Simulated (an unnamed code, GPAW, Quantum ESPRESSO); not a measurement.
# Monolayer T-SnO2: surface electronic structure, part 4 of 7

Wanted: the bands by layer, the work function or ionisation potential, and valence spectra of monolayer T-SnO2. Spin–orbit coupling is left out of the bands unless a step names it.

unnamed code, Quantum ESPRESSO 7.5 and GPAW 26.7.0; DFT, LDA, plane-wave PAW, default files, scalar-relativistic (the session's first sound run).

So far, gap on the k-mesh (eV): step 2 (the crystal that the slab is cut from) 1.77.

## Step 5: Quantum ESPRESSO: self-consistent run

This step: DFT, LDA, plane waves, ultrasoft GBRV pseudopotentials, scalar-relativistic (Quantum ESPRESSO 7.5).

The main run's cell is run in Quantum ESPRESSO, with other potentials, to see which digits hang on the program.

scf.in

```
&control
  calculation = 'scf'
  prefix = 'pes'
  outdir = './tmp'
  pseudo_dir = './pp'
  tprnfor = .true.
/
&system
  ibrav = 0
  nat = 3
  ntyp = 2
  ecutwfc = 40.0
  ecutrho = 200.0
  occupations = 'smearing'
  nbnd = 21
  smearing = 'fd'
  degauss = 0.00147
/
&electrons
  conv_thr = 1.8e-08
  mixing_beta = 0.3
  electron_maxstep = 120
  mixing_mode = 'local-TF'
/
ATOMIC_SPECIES
O 15.9990 o_lda_v1.2.uspp.F.UPF
Sn 118.7100 sn_lda_v1.4.uspp.F.UPF
CELL_PARAMETERS angstrom
 3.158796978 0.000000000 0.000000000
 -1.579398489 2.735598429 -0.000000000
 0.000000000 -0.000000000 17.030746675
ATOMIC_POSITIONS crystal
O 0.000000000 0.000000000 0.558413074
Sn 0.333333333 0.666666667 0.500000000
O 0.666666667 0.333333333 0.441586926
K_POINTS automatic
12 12 1 0 0 0
```

Command:

```
$ OMP_NUM_THREADS=1 mpirun -n 4 pw.x -nk 4 -in scf.in > scf.out
```

Output:

```text
Program PWSCF v.7.5 starts

     This program is part of the open-source Quantum ESPRESSO suite
     for quantum simulation of materials; please cite
         "P. Giannozzi et al., J. Phys.:Condens. Matter 21 395502 (2009);
         "P. Giannozzi et al., J. Phys.:Condens. Matter 29 465901 (2017);
         "P. Giannozzi et al., J. Chem. Phys. 152 154105 (2020);
          URL
     in publications or presentations arising from this work. More details at

     Parallel version (MPI & OpenMP), running on       4 processor cores
     Number of MPI processes:                 4
     Threads/MPI process:                     1

     MPI processes distributed on     1 nodes
     324635 MiB available memory on the printing compute node when the environment starts

     Current dimensions of program PWSCF are:
     Max number of different atomic species (ntypx) = 10
     Max number of k-points (npk) =  40000
     Max angular momentum in pseudopotentials (lmaxx) =  4
     Message from routine setup:
     using ibrav=0 with symmetry is DISCOURAGED, use correct ibrav instead

     K-points division:     npool     =       4
     Subspace diagonalization in iterative solution of the eigenvalue problem:
     a serial algorithm will be used

     G-vector sticks info
     --------------------
     sticks:   dense  smooth     PW     G-vecs:    dense   smooth      PW
     Sum         499     385    121                47551    33669    5831

     Using Slab Decomposition

     bravais-lattice index     =            0
     lattice parameter (alat)  =       5.9693  a.u.
     unit-cell volume          =     993.1260 (a.u.)^3
     number of atoms/cell      =            3
     number of atomic types    =            2
     number of electrons       =        26.00
     number of Kohn-Sham states=           21
     kinetic-energy cutoff     =      40.0000  Ry
     charge density cutoff     =     200.0000  Ry
     scf convergence threshold =      1.8E-08
     mixing beta               =       0.3000
     number of iterations used =            8  local-TF  mixing
     Exchange-correlation=  SLA  PZ   NOGX NOGC
                           (   1   1   0   0   0   0   0)

     celldm(1)=   5.969261  celldm(2)=   0.000000  celldm(3)=   0.000000
     celldm(4)=   0.000000  celldm(5)=   0.000000  celldm(6)=   0.000000

     crystal axes: (cart. coord. in units of alat)
               a(1) = (   1.000000   0.000000   0.000000 )
               a(2) = (  -0.500000   0.866025  -0.000000 )
               a(3) = (   0.000000  -0.000000   5.391529 )

     reciprocal axes: (cart. coord. in units 2 pi/alat)
               b(1) = (  1.000000  0.577350  0.000000 )
               b(2) = ( -0.000000  1.154701  0.000000 )
               b(3) = ( -0.000000  0.000000  0.185476 )

     PseudoPot. # 1 for O  read from file:
     ./pp/o_lda_v1.2.uspp.F.UPF
     Pseudo is Ultrasoft + core correction, Zval =  6.0
     Generated by new atomic code, or converted to UPF format
     Using radial grid of  737 points,  5 beta functions with:
                l(1) =   0
                l(2) =   0
                l(3) =   1
                l(4) =   1
                l(5) =   2
     Q(r) pseudized with  8 coefficients,  rinner =    0.900   0.900   0.900
                                                       0.900   0.900

     PseudoPot. # 2 for Sn read from file:
     ./pp/sn_lda_v1.4.uspp.F.UPF
     Pseudo is Ultrasoft + core correction, Zval = 14.0
     Generated by new atomic code, or converted to UPF format
     Using radial grid of  891 points,  6 beta functions with:
                l(1) =   0
                l(2) =   0
                l(3) =   1
                l(4) =   1
                l(5) =   2
                l(6) =   2
     Q(r) pseudized with  8 coefficients,  rinner =    1.350   1.350   1.350
                                                       1.350   1.350

     atomic species   valence    mass     pseudopotential
     O                 6.00    15.99900     O ( 1.00)
     Sn               14.00   118.71000     Sn( 1.00)

     12 Sym. Ops., with inversion, found ( 6 have fractional translation)

   Cartesian axes

     site n.     atom                  positions (alat units)
         1        O      tau(   1) = (   0.0000000   0.0000000   3.0107005  )
         2        Sn     tau(   2) = (  -0.0000000   0.5773503   2.6957647  )
         3        O      tau(   3) = (   0.5000000   0.2886751   2.3808289  )

     number of k points=    19  Fermi-Dirac smearing, width (Ry)=  0.0015
                       cart. coord. in units 2pi/alat
        k(    1) = (   0.0000000   0.0000000   0.0000000), wk =   0.0138889
        k(    2) = (   0.0000000   0.0962250   0.0000000), wk =   0.0833333
        k(    3) = (   0.0000000   0.1924501   0.0000000), wk =   0.0833333
        k(    4) = (   0.0000000   0.2886751   0.0000000), wk =   0.0833333
        k(    5) = (   0.0000000   0.3849002   0.0000000), wk =   0.0833333
        k(    6) = (   0.0000000   0.4811252   0.0000000), wk =   0.0833333
        k(    7) = (   0.0000000  -0.5773503   0.0000000), wk =   0.0416667
        k(    8) = (   0.0833333   0.1443376   0.0000000), wk =   0.0833333
        k(    9) = (   0.0833333   0.2405626   0.0000000), wk =   0.1666667
        k(   10) = (   0.0833333   0.3367877   0.0000000), wk =   0.1666667
        k(   11) = (   0.0833333   0.4330127   0.0000000), wk =   0.1666667
        k(   12) = (   0.0833333   0.5292377   0.0000000), wk =   0.1666667
        k(   13) = (   0.1666667   0.2886751   0.0000000), wk =   0.0833333
        k(   14) = (   0.1666667   0.3849002   0.0000000), wk =   0.1666667
        k(   15) = (   0.1666667   0.4811252   0.0000000), wk =   0.1666667
        k(   16) = (   0.1666667   0.5773503   0.0000000), wk =   0.0833333
        k(   17) = (   0.2500000   0.4330127   0.0000000), wk =   0.0833333
        k(   18) = (   0.2500000   0.5292377   0.0000000), wk =   0.1666667
        k(   19) = (   0.3333333   0.5773503   0.0000000), wk =   0.0277778

     Dense  grid:    47551 G-vectors     FFT dimensions: (  27,  27, 150)

     Smooth grid:    33669 G-vectors     FFT dimensions: (  27,  27, 135)

     Initial potential from superposition of free atoms

     starting charge      25.0000, renormalised to      26.0000

     negative rho (up, down):  2.306E-04 0.000E+00
     Starting wfcs are   17 randomized atomic wfcs +    4 random wfcs

[...]
Davidson diagonalization with overlap
     ethr =  2.52E-06,  avg # of iterations =  9.5

     negative rho (up, down):  4.115E-03 0.000E+00

     total energy              =    -223.50047140 Ry
     estimated scf accuracy    <       0.00056440 Ry

     iteration # 11     ecut=    40.00 Ry     beta= 0.30
     Davidson diagonalization with overlap
     ethr =  2.17E-06,  avg # of iterations =  3.7

     negative rho (up, down):  6.397E-04 0.000E+00

     total energy              =    -223.50037727 Ry
     estimated scf accuracy    <       0.00024959 Ry

     iteration # 12     ecut=    40.00 Ry     beta= 0.30
     Davidson diagonalization with overlap
     ethr =  9.60E-07,  avg # of iterations =  9.9

     negative rho (up, down):  3.804E-04 0.000E+00

     total energy              =    -223.50042848 Ry
     estimated scf accuracy    <       0.00002350 Ry

     iteration # 13     ecut=    40.00 Ry     beta= 0.30
     Davidson diagonalization with overlap
     ethr =  9.04E-08,  avg # of iterations =  3.1

     negative rho (up, down):  3.175E-04 0.000E+00

     total energy              =    -223.50042675 Ry
     estimated scf accuracy    <       0.00000684 Ry

     iteration # 14     ecut=    40.00 Ry     beta= 0.30
     Davidson diagonalization with overlap
     ethr =  2.63E-08,  avg # of iterations =  2.5

     negative rho (up, down):  2.590E-04 0.000E+00

     total energy              =    -223.50042759 Ry
     estimated scf accuracy    <       0.00000335 Ry

     iteration # 15     ecut=    40.00 Ry     beta= 0.30
     Davidson diagonalization with overlap
     ethr =  1.29E-08,  avg # of iterations =  2.0

     negative rho (up, down):  2.543E-04 0.000E+00

     total energy              =    -223.50042817 Ry
     estimated scf accuracy    <       0.00000004 Ry

     iteration # 16     ecut=    40.00 Ry     beta= 0.30
     Davidson diagonalization with overlap
     ethr =  1.68E-10,  avg # of iterations =  3.4

     negative rho (up, down):  2.507E-04 0.000E+00

     End of self-consistent calculation

          k = 0.0000 0.0000 0.0000 (  4157 PWs)   bands (ev):

   -24.2987 -24.0069 -24.0069 -23.7276 -23.7276 -22.3213 -20.4162  -7.9876
    -5.7393  -5.7393  -5.1954  -5.1889  -5.1889  -1.5684   1.4331   3.7335
     3.9633   4.7081   5.8219   7.1686   7.2970

          k = 0.0000 0.0962 0.0000 (  4183 PWs)   bands (ev):

   -24.2595 -24.0725 -23.9875 -23.7506 -23.7291 -22.2757 -20.2817  -8.1353
    -6.1240  -5.9330  -5.5075  -5.1060  -4.9167  -1.1985   1.6943   3.8549
     4.1070   4.7934   5.9557   6.6580   7.5329

          k = 0.0000 0.1925 0.0000 (  4219 PWs)   bands (ev):

   -24.3067 -24.1023 -23.9379 -23.7895 -23.7291 -22.1288 -19.9438  -8.6278
    -6.8729  -6.3383  -5.7401  -4.9943  -4.7884  -0.3644   2.2937   4.1858
     4.5403   4.9824   6.0721   6.3617   7.8687

          k = 0.0000 0.2887 0.0000 (  4224 PWs)   bands (ev):

   -24.5415 -23.9740 -23.8856 -23.8141 -23.7121 -21.8706 -19.5369  -9.4062
    -7.6176  -6.7946  -5.8555  -4.9202  -4.7057   0.5079   2.7877   4.5930
     5.2099   5.3543   6.1799   7.0275   8.3259

          k = 0.0000 0.3849 0.0000 (  4210 PWs)   bands (ev):

   -24.7580 -23.9158 -23.8614 -23.7725 -23.6650 -21.5305 -19.1896 -10.1965
    -8.2816  -7.2012  -5.8403  -4.8777  -4.6551   1.0861   2.9472   5.1953
     5.9962   6.2748   6.7900   7.9075   8.1344

          k = 0.0000 0.4811 0.0000 (  4232 PWs)   bands (ev):

   -24.9032 -23.9236 -23.8584 -23.7016 -23.6146 -21.2114 -18.9855 -10.7537
    -8.7618  -7.4795  -5.7774  -4.8563  -4.6381   1.2680   3.0677   5.8990
     6.8383   7.3718   7.6497   7.9658   8.9379

          k = 0.0000-0.5774 0.0000 (  4240 PWs)   bands (ev):

   -24.9539 -23.9296 -23.8591 -23.6748 -23.5940 -21.0745 -18.9265 -10.9504
    -8.9398  -7.5782  -5.7455  -4.8498  -4.6370   1.2845   3.1292   6.2198
     7.1930   7.9766   8.4827   8.7680   8.8348

          k = 0.0833 0.1443 0.0000 (  4198 PWs)   bands (ev):

   -24.1994 -24.1979 -23.9415 -23.7788 -23.7311 -22.1763 -20.0477  -8.4552
    -6.5941  -6.3981  -5.4707  -5.1499  -4.8081  -0.6038   2.1375   4.0811
     4.3965   4.9267   6.1785   6.2231   7.7673

          k = 0.0833 0.2406 0.0000 (  4224 PWs)   bands (ev):

[...]
4.9712   5.1147   6.0432   6.7551   7.9471

          k = 0.0833 0.3368 0.0000 (  4239 PWs)   bands (ev):

[...]
5.6589   5.8560   6.5126   7.5102   8.0212

          k = 0.0833 0.4330 0.0000 (  4244 PWs)   bands (ev):

[...]
6.5192   6.8988   7.2747   7.7792   8.4729

          k = 0.0833 0.5292 0.0000 (  4257 PWs)   bands (ev):

[...]
7.1616   7.8140   8.0007   8.4405   8.7692

          k = 0.1667 0.2887 0.0000 (  4226 PWs)   bands (ev):

[...]
5.5438   5.6924   6.4174   7.3552   7.8824

          k = 0.1667 0.3849 0.0000 (  4237 PWs)   bands (ev):

[...]
6.3335   6.6370   7.1058   7.4994   8.2917

          k = 0.1667 0.4811 0.0000 (  4268 PWs)   bands (ev):

[...]
7.1238   7.4408   7.6240   8.1096   8.7138

          k = 0.1667 0.5774 0.0000 (  4274 PWs)   bands (ev):

   -24.8241 -24.1076 -23.8810 -23.6856 -23.6772 -20.5841 -19.1014 -11.0343
    -8.6526  -7.9921  -6.3510  -4.8825  -4.5523   1.7923   4.1127   6.1496
     7.2377   7.6553   8.3248   8.6877   9.2401

          k = 0.2500 0.4330 0.0000 (  4268 PWs)   bands (ev):

   -24.6950 -24.2351 -23.8328 -23.7821 -23.6494 -20.6672 -19.1637 -10.8189
    -8.5672  -7.7624  -6.5373  -4.9787  -4.5052   1.8893   4.7679   5.0838
     7.1592   7.2212   7.5037   7.9916   8.7022

          k = 0.2500 0.5292 0.0000 (  4277 PWs)   bands (ev):

   -24.6855 -24.3170 -23.8279 -23.7437 -23.6835 -20.2164 -19.2993 -11.0890
    -8.4418  -8.0923  -6.8925  -4.8214  -4.5489   2.0953   4.9952   5.8469
     6.8800   7.8092   8.1419   9.0534   9.2227

          k = 0.3333 0.5774 0.0000 (  4302 PWs)   bands (ev):

   -24.5211 -24.5211 -23.7738 -23.7738 -23.7084 -19.6920 -19.6920 -11.1775
    -8.2163  -8.2163  -7.2665  -4.6596  -4.6596   2.2403   5.5847   6.1751
     6.1751   8.3041   8.5075   8.5075  10.3740

     the Fermi energy is    -2.8240 ev

!    total energy              =    -223.50042820 Ry
     estimated scf accuracy    <          8.2E-09 Ry
     smearing contrib. (-TS)   =       0.00000000 Ry
     internal energy E=F+TS    =    -223.50042820 Ry

     The total energy is F=E-TS. E is the sum of the following terms:
     one-electron contribution =   -1077.24572622 Ry
     hartree contribution      =     546.27871315 Ry
     xc contribution           =     -57.01242837 Ry
     ewald contribution        =     364.47901324 Ry

     convergence has been achieved in  16 iterations

     negative rho (up, down):  2.507E-04 0.000E+00

     Forces acting on atoms (cartesian axes, Ry/au):

     atom    1 type  1   force =     0.00000000   -0.00000000    0.00309652
     atom    2 type  2   force =     0.00000000    0.00000000    0.00000000
     atom    3 type  1   force =     0.00000000    0.00000000   -0.00309652

     Total force =     0.004379     Total SCF correction =     0.000068

     XML data file, charge density, pseudopotentials, collected wavefunctions

     Called by init_run:

     Called by electrons:

     Called by c_bands:

     Called by *egterg:

     Called by h_psi:

     General routines

     Parallel routines

=------------------------------------------------------------------------------=
   JOB DONE.
=------------------------------------------------------------------------------=
```

This step gave:

* free energy: -3040.8782 eV
* Fermi energy: -2.824 eV
* gap on the k-mesh: 2.937 eV

## Step 6: Quantum ESPRESSO: planar potential

pp.x writes the bare plus Hartree potential and average.x takes its planar mean, whose flat part in the vacuum is the vacuum level.

pp.in

```
&inputpp
  prefix = 'pes'
  outdir = './tmp'
  filplot = 'v.dat'
  plot_num = 11
/
```

average.in

```
1
v.dat
1.0
400
3
3.779
```

Command:

```
$ OMP_NUM_THREADS=1 pp.x -in pp.in > pp.out
$ OMP_NUM_THREADS=1 average.x < average.in > average.out
```

Output:

```text
[banner, memory and clock lines left out]
Program POST-PROC v.7.5 starts

          URL

     ./tmp/pes.save/

     IMPORTANT: XC functional enforced from input :
     Exchange-correlation= PZ
                           (   1   1   0   0   0   0   0)
     Any further DFT definition will be discarded
     Please, verify this is what you really want

     G-vector sticks info

     negative rho (up, down):  2.507E-04 0.000E+00

     Calling punch_plot, plot_num =  11
     Writing data to file  v.dat
     Message from routine chdens:
     namelist plot not found or invalid, exiting
```

This step gave:

```yaml
ionisation_potential_upper_face: 8.700 eV
upper_vacuum_level_less_the_lowest_empty_level_kohn_sham_affinity: 5.763 eV
ionisation_potential_lower_face: 8.700 eV
```

From the valence-band maximum. Table of planar mean, electrostatic potential by z:

z (Å), planar mean, electrostatic potential (eV) and a bar from the least value:
```
        0        8.7 ##############################
        1        8.7 ##############################
        2        8.7 ##############################
        3        8.7 ##############################
        4        8.7 ##############################
        5        8.7 ##############################
        6        8.6 ##############################
        7        4.4 ########################
        8      -11.1 #
        9      -11.5 
       10        3.9 #######################
       11        8.6 ##############################
       12        8.7 ##############################
       13        8.7 ##############################
       14        8.7 ##############################
       15        8.7 ##############################
       16        8.7 ##############################
```

[end of part 4 of 7]

[Logs are printed without paths, hosts, clocks, repeated set-up lines and the standing remarks that a program may print on its own settings, such as how far it seeks lower states.]

[Hosts, paths, dates, database ids (printed as entryN), source tags and the programs' standing remarks are cut or masked in the printed files.]

[Maps of the electrostatic potential energy from the unnamed code leave out the sawtooth potential of an applied field or a dipole correction, so their vacuum need not be flat; work functions include it.]
